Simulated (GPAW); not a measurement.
## Cu K-edge XANES of CuI (P4/nmm)

Aim: the near-edge shape at the Cu K edge of CuI (P4/nmm), and what the core hole does to it.

Calculated with GPAW 26.7.0; X-ray absorption from dipole matrix elements to empty bands, plane-wave PAW LDA.

## (1) The structure

Symmetry: P4/nmm, No. 129, tetragonal system. Conventional cell: a = 4.090 Å, b = 4.090 Å, c = 6.551 Å, α = 90.00°, β = 90.00°, γ = 90.00°. Nearest to I lie 4 Cu at 2.65 Å. Nearest to Cu lie 4 I at 2.65 Å and 4 Cu at 2.89 Å. Farther neighbours and most contacts between anions are not listed.

Coordinates:

```xyz
4
Lattice="4.0902 0.0000 0.0000 0.0000 4.0902 0.0000 0.0000 0.0000 6.5515" Properties=species:S:1:pos:R:3 pbc="T T T"
I     0.0000    2.0451    4.8680
I     2.0451    0.0000    1.6835
Cu    0.0000    0.0000    0.0000
Cu    2.0451    2.0451    0.0000
```

## (2) Ground state of the crystal

A plain self-consistent run shows whether there is a gap, which decides the set-up of the core-hole run.

scf.py reads:

```python
import numpy as np
from ase import Atoms
from ase.parallel import parprint, paropen
from gpaw import GPAW, PW, FermiDirac, Mixer, MixerDif, setup_paths
from gpaw.test import gen
setup_paths.insert(0, '.')
gen('Cu', name='nch1s', xcname='LDA', corehole=(1, 0, 0), write_xml=True)
from gpaw.mpi import world
world.barrier()

atoms = Atoms('I2Cu2',
    cell=[[4.09019619, 0, 0],
     [0, 4.09019619, 0],
     [0, 0, 6.55145804]],
    scaled_positions=[[0, 0.5, 0.74303436],
     [0.5, 0, 0.25696564],
     [0, 0, 0],
     [0.5, 0.5, 0]],
    pbc=True)
atoms.calc = calc = GPAW(legacy_gpaw=True, mode=PW(430), xc='LDA', setups={2: 'nch1s'},
    kpts={'size': (6, 6, 4), 'gamma': True}, occupations=FermiDirac(0.05),
    charge=0, mixer=Mixer(0.1, 5, 50), maxiter=150,
    convergence={'density': 0.0001}, txt='scf.txt')
energy = atoms.get_potential_energy() + calc.get_reference_energy()
ef = calc.get_fermi_level()
out = dict(energy=energy, fermi=ef, forces=atoms.get_forces().tolist())
parprint(f'all-electron energy {energy:.4f} eV, Fermi level {ef:.4f} eV')
ev = np.array([[calc.get_eigenvalues(k, s) for k in range(len(calc.get_ibz_k_points()))] for s in range(calc.get_number_of_spins())])
out['homo'], out['lumo'], out['counts'] = ev[ev < ef].max(), ev[ev > ef].min(), sorted(set((ev < ef).sum((0, 2)).tolist()))
out['filled'] = (ev[:, 0] < ef).sum(1).tolist()
import json
with paropen('out.json', 'w') as f:
    json.dump(out, f)
```

Command:

```
$ OMP_NUM_THREADS=1 mpirun -n 4 gpaw python scf.py
```

Numbers of over 12 decimals in the logs are rounded to 6 here.

The log of the run:

```text
Input parameters:
  convergence: {density: 0.0001}
  kpts: {gamma: True,
         size: (6, 6, 4)}
  maxiter: 150
  mixer: {backend: pulay,
          beta: 0.1,
          method: separate,
          nmaxold: 5,
          weight: 50}
  mode: {ecut: 430.0,
         name: pw}
  occupations: {fixmagmom: False,
                name: fermi-dirac,
                width: 0.05}
  setups: {2: nch1s}

Initialize ...

[... PAW data sets ...]

Reference energy: -476669.164557  # eV

Spin-paired calculation

[... convergence settings ...]
Symmetries present (total): 8
  [... symmetry matrices ...]

144 k-points: 6 x 6 x 4 Monkhorst-Pack grid + [1/12,1/12,1/8]
30 k-points in the irreducible part of the Brillouin zone
       k-points in crystal coordinates                weights
   0:     0.00000000    0.00000000    0.00000000          1/144
   1:     0.00000000    0.00000000    0.25000000          2/144
   2:     0.00000000    0.00000000    0.50000000          1/144
   3:     0.16666667    0.00000000    0.00000000          4/144
   4:     0.16666667    0.00000000    0.25000000          8/144
   5:     0.16666667    0.00000000    0.50000000          4/144
   6:     0.16666667    0.16666667    0.00000000          4/144
   7:     0.16666667    0.16666667    0.25000000          8/144
   8:     0.16666667    0.16666667    0.50000000          4/144
   9:     0.33333333    0.00000000    0.00000000          4/144
          ...
  29:     0.50000000    0.50000000    0.50000000          1/144

Wave functions: Plane wave expansion
  Cutoff energy: 430.000 eV
  Number of coefficients (min, max): 2183, 2236
  Pulay-stress correction: 0.000000 eV/Ang^3 (de/decut=0.000000)
  Using FFTW library
  Wavefunction extrapolation:
    Improved wavefunction reuse through dual PAW basis

Occupation numbers: Fermi-Dirac:
  width: 0.0500  # eV

Eigensolver
   Davidson(niter=2)

Densities:
  Coarse grid: 20*20*32 grid
  Fine grid: 40*40*64 grid
  Total Charge: 0.000000

Density mixing:
  Method: separate
  Backend: pulay
  Linear mixing parameter: 0.1
  old densities: 5
  Width of damping distribution: 1.1
  Damping of long wavelength oscillations: 50

[... Hamiltonian set-up ...]
Number of atoms: 4
Number of atomic orbitals: 26
Number of bands in calculation: 26
Number of valence electrons: 36
Bands to converge: occupied

... initialized

Initializing position-dependent things.

Density initialized from atomic densities
Creating initial wave functions:
  26 bands from LCAO basis set

Positions:
   0 I      0.000000    2.045098    4.867958    ( 0.0000,  0.0000,  0.0000)
   1 I      2.045098    0.000000    1.683500    ( 0.0000,  0.0000,  0.0000)
   2 Cu     0.000000    0.000000    0.000000    ( 0.0000,  0.0000,  0.0000)
   3 Cu     2.045098    2.045098    0.000000    ( 0.0000,  0.0000,  0.0000)

Unit cell:
           periodic     x           y           z      points  spacing
  1. axis:    yes    4.090196    0.000000    0.000000    20     0.2045
  2. axis:    yes    0.000000    4.090196    0.000000    20     0.2045
  3. axis:    yes    0.000000    0.000000    6.551458    32     0.2047

  Lengths:   4.090196   4.090196   6.551458
  Angles:   90.000000  90.000000  90.000000

Effective grid spacing dv^(1/3) = 0.2046

iter:   1   -14.066861
iter:   2   -13.744936   -1.73  -1.45
iter:   3   -13.570450   -1.12  -1.51
iter:   4   -13.536345   -1.99  -1.71
iter:   5   -13.507204   -2.12  -1.73
iter:   6   -13.545785   -2.17  -2.18
iter:   7   -13.493885   -2.32  -2.24
iter:   8   -13.493478   -3.18  -2.99
iter:   9   -13.493412c  -4.50  -3.25
iter:  10   -13.493483c  -4.30  -3.35
iter:  11   -13.493358c  -4.92  -3.54
iter:  12   -13.493358c  -5.86  -4.13c
iter:  13   -13.493358c  -6.38  -4.28c
iter:  14   -13.493357c  -7.10  -4.35c
iter:  15   -13.493357c  -7.68c -4.55c

Converged after 15 iterations.

Dipole moment: (-0.000000, -0.000000, 0.000000) |e|*Ang

Energy contributions relative to reference atoms: (reference = -476669.164557)

Kinetic:         -2.583966
Potential:       +0.684686
External:        +0.000000
XC:             -11.746087
Entropy (-ST):   -0.000000
Local:           +0.152010
SIC:             +0.000000
--------------------------
Free energy:    -13.493357
Extrapolated:   -13.493357

Showing only first 2 kpts
 Kpt  Band  Eigenvalues  Occupancy
  0    16      4.10397    2.00000
  0    17      4.10397    2.00000
  0    18      5.51038    0.00000
  0    19      7.08874    0.00000

  1    16      3.96278    2.00000
  1    17      3.96278    2.00000
  1    18      6.27532    0.00000
  1    19      7.17162    0.00000

Fermi level: 4.84460

Gap: 1.406 eV
Transition (v -> c):
  (s=0, k=0, n=17, [0.00, 0.00, 0.00]) -> (s=0, k=0, n=18, [0.00, 0.00, 0.00])
No difference between direct/indirect transitions

Forces in eV/Ang:
  0 I     0.00000    0.00000    0.35427
  1 I     0.00000    0.00000   -0.35427
  2 Cu    0.00000    0.00000    0.00000
  3 Cu    0.00000    0.00000    0.00000
Scalar-relativistic atomic LDA calculation for Cu (Copper, Z=29)
Core hole in 1s state (1s occupation: 2.0)
600 radial gridpoints.
|------------------------------------------------|
|------------------------------------------------|
[... the atom generator's iteration count ...]

Energy contributions:
-------------------------
Kinetic:    +1675.285700
XC:           -64.895881
Potential:  -3262.312180
-------------------------
Total:      -1651.922361

state      eigenvalue         ekin         rmax
-----------------------------------------------
1s^2.0 :  -324.467727   418.664247        0.034
2s^2.0 :   -38.956231    78.634526        0.197
2p^6.0 :   -33.679353    76.825479        0.158
3s^2.0 :    -4.193271    17.288793        0.614
3p^6.0 :    -2.647366    15.189343        0.619
3d^10.0:    -0.195673     9.285239        0.600
4s^1.0 :    -0.178486     1.169252        2.257
4p^0.0 :    -0.028757     0.396770        3.504
-----------------------------------------------
(units: Bohr and Hartree)

Generating PAW setup
Kinetic energy of the core from tauc = 1596.294566
Cutoffs:
rc(s)=2.200
rc(p)=2.200
rc(d)=2.000
rc(vbar)=1.800
rc(comp)=2.000
rc(nct)=2.200

Kinetic energy of the core states: 1581.264061
Charge: 0.0
Core electrons: 18.0
Valence electrons: 11.0
Pseudo-core charge: 0.387458
Shape function alpha=2.500
Pseudo-electron charge 4.216968
state    eigenvalue         norm
--------------------------------
4s(1) :    -0.178486     1.057125
*s    :     0.821514
4p(0) :    -0.028757     1.001617
*p    :     0.971243
3d(10):    -0.195673     0.277238
*d    :     0.804327
--------------------------------

Diagonalizing with gridspacing h=0.050

state   all-electron     PAW
-------------------------------
4s:      -0.178486    -0.178572
4p:      -0.028757    -0.028678
3d:      -0.195673    -0.196155
*f:                    0.071609
-------------------------------
all-electron energy -476682.6579 eV, Fermi level 4.8446 eV
```

Wall time 11 s (4 MPI ranks of Arm Neoverse V2, shared host); peak memory 0.19 GiB.

The mesh shows a gap of 1.41 eV, so the hole is first treated in a charged cell, without the excited electron.

## (3) Spectrum without a core hole, Cu atom 3

Without a hole the spectrum is the empty density of states of the right symmetry on the absorber, weighted by matrix elements. It needs only the small cell and serves as the baseline. The data set with a hole of occupation 0 only carries the core orbital.

The absorber has 4 I at 2.65 Å (distorted tetrahedral, site symmetry -4m2).

xas.py reads:

```python
import numpy as np
from ase import Atoms
from ase.parallel import parprint, paropen
from gpaw import GPAW, PW, FermiDirac, Mixer, MixerDif, setup_paths
from gpaw.test import gen
setup_paths.insert(0, '.')
gen('Cu', name='nch1s', xcname='LDA', corehole=(1, 0, 0), write_xml=True)
from gpaw.mpi import world
world.barrier()

atoms = Atoms('I2Cu2',
    cell=[[4.09019619, 0, 0],
     [0, 4.09019619, 0],
     [0, 0, 6.55145804]],
    scaled_positions=[[0, 0.5, 0.74303436],
     [0.5, 0, 0.25696564],
     [0, 0, 0],
     [0.5, 0.5, 0]],
    pbc=True)
atoms.calc = calc = GPAW(legacy_gpaw=True, mode=PW(430), xc='LDA', setups={2: 'nch1s'},
    kpts={'size': (6, 6, 4), 'gamma': True}, occupations=FermiDirac(0.02),
    charge=0, mixer=Mixer(0.1, 5, 50), maxiter=150,
    convergence={'density': 0.0001}, txt='scf.txt')
energy = atoms.get_potential_energy() + calc.get_reference_energy()
ef = calc.get_fermi_level()
out = dict(energy=energy, fermi=ef, forces=atoms.get_forces().tolist())
parprint(f'all-electron energy {energy:.4f} eV, Fermi level {ef:.4f} eV')
ev = np.array([[calc.get_eigenvalues(k, s) for k in range(len(calc.get_ibz_k_points()))] for s in range(calc.get_number_of_spins())])
out['homo'], out['lumo'], out['counts'] = ev[ev < ef].max(), ev[ev > ef].min(), sorted(set((ev < ef).sum((0, 2)).tolist()))
out['filled'] = (ev[:, 0] < ef).sum(1).tolist()

from ase.units import Ha
from gpaw.xas import dipole_matrix_elements
nb = int(calc.get_number_of_electrons() / 2) + 68
top, nb = nb, nb + 8 + nb // 12
nscf = calc.fixed_density(kpts={'size': (3, 3, 2), 'gamma': True}, nbands=nb,
    convergence={'bands': top, 'eigenstates': 1e-5}, maxiter=60, txt='nscf.txt')
cell = atoms.cell.array
ops = [cell.T @ U.T @ np.linalg.inv(cell.T) for U in nscf.wfs.kd.symmetry.op_scc]
filled = [18]  # bands filled in the ground state, by spin
E = np.arange(-25, 34, 0.1)
fwhm = np.interp(E, [4, 25], [1.55, 3.5])
Y, X, zero, highest = 0, 0, 1e9, 1e9
for spin in range(nscf.get_number_of_spins()):
    wfs = nscf.wfs
    A = dipole_matrix_elements(wfs.setups[2])
    eps = np.zeros((wfs.kd.nibzkpts, nb))
    d = np.zeros((3, A.shape[1], wfs.kd.nibzkpts, nb), complex)
    for kpt in wfs.kpt_u:
        if kpt.s == spin and 2 in kpt.P_ani:
            eps[kpt.k] = kpt.eps_n * Ha
            d[:, :, kpt.k] = (kpt.weight * wfs.nspins / 2) ** 0.5 * np.inner(A, kpt.P_ani[2])
    world.sum(eps)
    world.sum(d)
    T = np.einsum('amkn,bmkn->abkn', d, d.conj()).real
    T = sum(np.einsum('ai,ijkn,bj->abkn', R, T, R) for R in ops) / len(ops)
    empty = np.ones_like(eps, bool) & (np.arange(nb) >= filled[spin])
    zero, highest = min(zero, eps[empty].min()), min(highest, eps[:, top - 1].min())
    lines = [(eps, T, empty)] if spin == 0 else lines + [(eps, T, empty)]
for eps, T, empty in lines:
    f = np.einsum('aakn->akn', T).reshape(3, -1)
    x = eps.ravel() - zero
    w = np.interp(x, E, fwhm) / 2.35482
    g = np.exp(-0.5 * ((E[:, None] - x) / w) ** 2) / (w * (2 * np.pi) ** 0.5)
    Y = Y + (f * empty.ravel()) @ g.T
    X = X + (f * ~empty.ravel()) @ g.T
out.update(E=E.round(2).tolist(), xas=Y.tolist(), xes=X.tolist(), zero=zero, valid=highest - zero, nk=len(eps), nb=nb)
for i in range(0, len(E), 10):
    parprint(f'{E[i]:7.2f}', *(f'{v:10.3e}' for v in Y[:, i]))
import json
with paropen('out.json', 'w') as f:
    json.dump(out, f)
```

Command:

```
$ OMP_NUM_THREADS=1 mpirun -n 4 gpaw python xas.py
```

The log of the run:

```text
Input parameters:
  convergence: {density: 0.0001}
  kpts: {gamma: True,
         size: (6, 6, 4)}
  maxiter: 150
  mixer: {backend: pulay,
          beta: 0.1,
          method: separate,
          nmaxold: 5,
          weight: 50}
  mode: {ecut: 430.0,
         name: pw}
  occupations: {fixmagmom: False,
                name: fermi-dirac,
                width: 0.02}
  setups: {2: nch1s}

Initialize ...

[...]
*d    :     0.804327
--------------------------------

Diagonalizing with gridspacing h=0.050

state   all-electron     PAW
-------------------------------
4s:      -0.178486    -0.178572
4p:      -0.028757    -0.028678
3d:      -0.195673    -0.196155
*f:                    0.071609
-------------------------------
all-electron energy -476682.6579 eV, Fermi level 5.1066 eV
[...]
32.00  2.497e-07  2.497e-07  1.460e-07
  33.00  2.296e-07  2.296e-07  1.714e-07
[key lines of the parts left out:]
Converged after 15 iterations.
Dipole moment: (-0.000000, -0.000000, 0.000000) |e|*Ang
Free energy:    -13.493357
Fermi level: 5.10663
```

Elapsed: 15 s, on 4 MPI ranks; peak memory 0.21 GiB; 59 s of CPU time.

The Cu K spectrum, Cu atom 3, no core hole (energy from the lowest empty level; intensity scaled to a mean of 1 over the first 20 eV; polarised curves are means over the symmetry-equivalent atoms):

```
E (eV)  isotropic  ε ⊥ c  ε ∥ c
  -2.0       0.00   0.00   0.00
  -1.5       0.00   0.00   0.00
  -1.0       0.00   0.00   0.00
  -0.5       0.00   0.00   0.00
   0.0       0.02   0.02   0.01
   0.5       0.06   0.07   0.04
   1.0       0.17   0.19   0.13
   1.5       0.36   0.40   0.29
   2.0       0.55   0.60   0.47
   2.5       0.68   0.69   0.66
   3.0       0.80   0.77   0.87
   3.5       0.99   0.96   1.04
   4.0       1.20   1.24   1.14
   4.5       1.25   1.34   1.07
   5.0       1.11   1.21   0.92
   5.5       1.01   1.08   0.88
   6.0       1.08   1.06   1.11
   6.5       1.27   1.10   1.61
   7.0       1.46   1.16   2.06
   7.5       1.49   1.20   2.08
   8.0       1.36   1.19   1.71
   8.5       1.19   1.14   1.29
   9.0       1.06   1.08   1.02
   9.5       0.97   1.01   0.89
  10.0       0.89   0.94   0.80
  10.5       0.86   0.91   0.75
  11.0       0.90   0.97   0.75
  11.5       1.02   1.13   0.78
  12.0       1.17   1.34   0.83
  12.5       1.30   1.51   0.89
  13.0       1.38   1.57   0.98
  13.5       1.41   1.54   1.14
  14.0       1.42   1.46   1.32
  14.5       1.39   1.38   1.43
  15.0       1.33   1.28   1.42
  15.5       1.22   1.18   1.31
  16.0       1.10   1.06   1.19
  16.5       1.00   0.95   1.09
  17.0       0.92   0.87   1.01
  17.5       0.85   0.81   0.95
  18.0       0.80   0.76   0.88
  18.5       0.77   0.73   0.85
  19.0       0.76   0.72   0.84
  19.5       0.79   0.75   0.87
  20.0       0.85   0.82   0.92
  20.5       0.92   0.91   0.95
  21.0       0.99   1.01   0.96
  21.5       1.04   1.09   0.95
  22.0       1.06   1.12   0.92
  22.5       1.04   1.11   0.90
  23.0       1.01   1.06   0.89
  23.5       0.98   1.01   0.90
  24.0       0.96   0.97   0.94
  24.5       0.96   0.94   0.99
  25.0       0.96   0.92   1.05
  25.5       0.96   0.89   1.09
  26.0       0.95   0.86   1.12
  26.5       0.92   0.82   1.13
  27.0       0.90   0.79   1.11
  27.5       0.87   0.77   1.08
  28.0       0.86   0.77   1.03
  28.5       0.86   0.80   0.98
  29.0       0.87   0.84   0.92
  29.5       0.90   0.91   0.86
  30.0       0.94   1.00   0.81
  30.5       1.01   1.12   0.78
  31.0       1.08   1.24   0.77
  31.5       1.15   1.34   0.78
  32.0       1.20   1.40   0.82
```

Main maxima below 30 eV (height): 4.4 eV (1.27), 7.4 eV (1.50), 14.0 eV (1.42) and 22.0 eV (1.06). A K edge sees empty p states on the absorber.

The same matrix elements for filled bands give the Cu K emission of Cu atom 3 (ground-state approximation; energy from the lowest empty level, largest value 1):

```
E (eV)  emission
-24.00      0.00
-23.25      0.00
-22.50      0.00
-21.75      0.00
-21.00      0.00
-20.25      0.00
-19.50      0.00
-18.75      0.00
-18.00      0.00
-17.25      0.00
-16.50      0.00
-15.75      0.05
-15.00      0.14
-14.25      0.13
-13.50      0.03
-12.75      0.00
-12.00      0.00
-11.25      0.00
-10.50      0.00
 -9.75      0.00
 -9.00      0.00
 -8.25      0.01
 -7.50      0.09
 -6.75      0.35
 -6.00      0.72
 -5.25      0.99
 -4.50      0.78
 -3.75      0.46
 -3.00      0.50
 -2.25      0.49
 -1.50      0.22
 -0.75      0.04
  0.00      0.00
  0.75      0.00
  1.50      0.00
  2.25      0.00
  3.00      0.00
```

Emission maxima: -14.6 eV (0.16), -5.2 eV (1.00) and -2.6 eV (0.53).

## (4) Supercell without a hole, the energy reference

The photon energy needs a difference of total energies, so the cell and mesh of the coming hole run are first run without a hole.

Changes to scf.py since step 2:

```diff
@@ -10,13 +10,25 @@
 
-atoms = Atoms('I2Cu2',
-    cell=[[4.09019619, 0, 0],
-     [0, 4.09019619, 0],
-     [0, 0, 6.55145804]],
-    scaled_positions=[[0, 0.5, 0.74303436],
-     [0.5, 0, 0.25696564],
+atoms = Atoms('I8Cu8',
+    cell=[[0, 8.18039238, 0],
+     [-8.18039238, 0, 0],
+     [4.09019619, 4.09019619, 6.55145804]],
+    scaled_positions=[[0.87848282, 0.37151718, 0.74303436],
+     [0.87848282, 0.87151718, 0.74303436],
+     [0.37848282, 0.37151718, 0.74303436],
+     [0.37848282, 0.87151718, 0.74303436],
+     [0.87151718, 0.87848282, 0.25696564],
+     [0.87151718, 0.37848282, 0.25696564],
+     [0.37151718, 0.87848282, 0.25696564],
+     [0.37151718, 0.37848282, 0.25696564],
      [0, 0, 0],
-     [0.5, 0.5, 0]],
+     [0, 0.5, 0],
+     [0.5, 0, 0],
+     [0.5, 0.5, 0],
+     [0.25, 0.75, 0],
+     [0.25, 0.25, 0],
+     [0.75, 0.75, 0],
+     [0.75, 0.25, 0]],
     pbc=True)
-atoms.calc = calc = GPAW(legacy_gpaw=True, mode=PW(430), xc='LDA', setups={2: 'nch1s'},
-    kpts={'size': (6, 6, 4), 'gamma': True}, occupations=FermiDirac(0.05),
+atoms.calc = calc = GPAW(legacy_gpaw=True, mode=PW(430), xc='LDA', setups={8: 'nch1s'},
+    kpts={'size': (2, 2, 2), 'gamma': True}, occupations=FermiDirac(0.02),
     charge=0, mixer=Mixer(0.1, 5, 50), maxiter=150,
```

Command:

```
$ OMP_NUM_THREADS=1 mpirun -n 4 gpaw python scf.py
```

The log of the run:

```text
Input parameters:
  convergence: {density: 0.0001}
  kpts: {gamma: True,
         size: (2, 2, 2)}
  maxiter: 150
  mixer: {backend: pulay,
          beta: 0.1,
          method: separate,
          nmaxold: 5,
          weight: 50}
  mode: {ecut: 430.0,
         name: pw}
  occupations: {fixmagmom: False,
                name: fermi-dirac,
                width: 0.02}
  setups: {8: nch1s}

Initialize ...

[...]
warnings.warn(
<dir> UserWarning: Using symmetrized grid: (42,42,42).

  warnings.warn('Using symmetrized grid: ({},{},{}).\n'.format(*N_c))
<dir> UserWarning: Using symmetrized grid: (42,42,42).

  warnings.warn('Using symmetrized grid: ({},{},{}).\n'.format(*N_c))
<dir> UserWarning: Using symmetrized grid: (42,42,42).

  warnings.warn('Using symmetrized grid: ({},{},{}).\n'.format(*N_c))
all-electron energy -1906730.4014 eV, Fermi level 5.0465 eV
[key lines of the parts left out:]
Converged after 24 iterations.
Dipole moment: (-29.679422, 29.679422, 0.000000) |e|*Ang
Free energy:    -53.743148
Fermi level: 5.04651
```

Run time: 45 s. Hardware: 4 MPI ranks; peak memory 0.37 GiB.

Reference energy: -1906730.401 eV with the cores included.

[end of part 1 of 3]

[Banner, clock and machine lines of the logs are left out without a mark of their own.]

[Logs are printed without paths, hosts, clocks, repeated set-up lines and the standing remarks that a program may print on its own settings, such as how far it seeks lower states.]

[Hosts, paths, dates, database ids (printed as entryN), source tags and the programs' standing remarks are cut or masked in the printed files.]

[Lists of maxima count a maximum above −3 eV only where it reaches 4 % of the highest in the window and stands out from its surroundings by 2 % of it (1.5 % where it reaches 55 %); shoulders and weaker maxima are passed over, and of the rest the first, up to two pre-edge ones and the few strongest are named.]
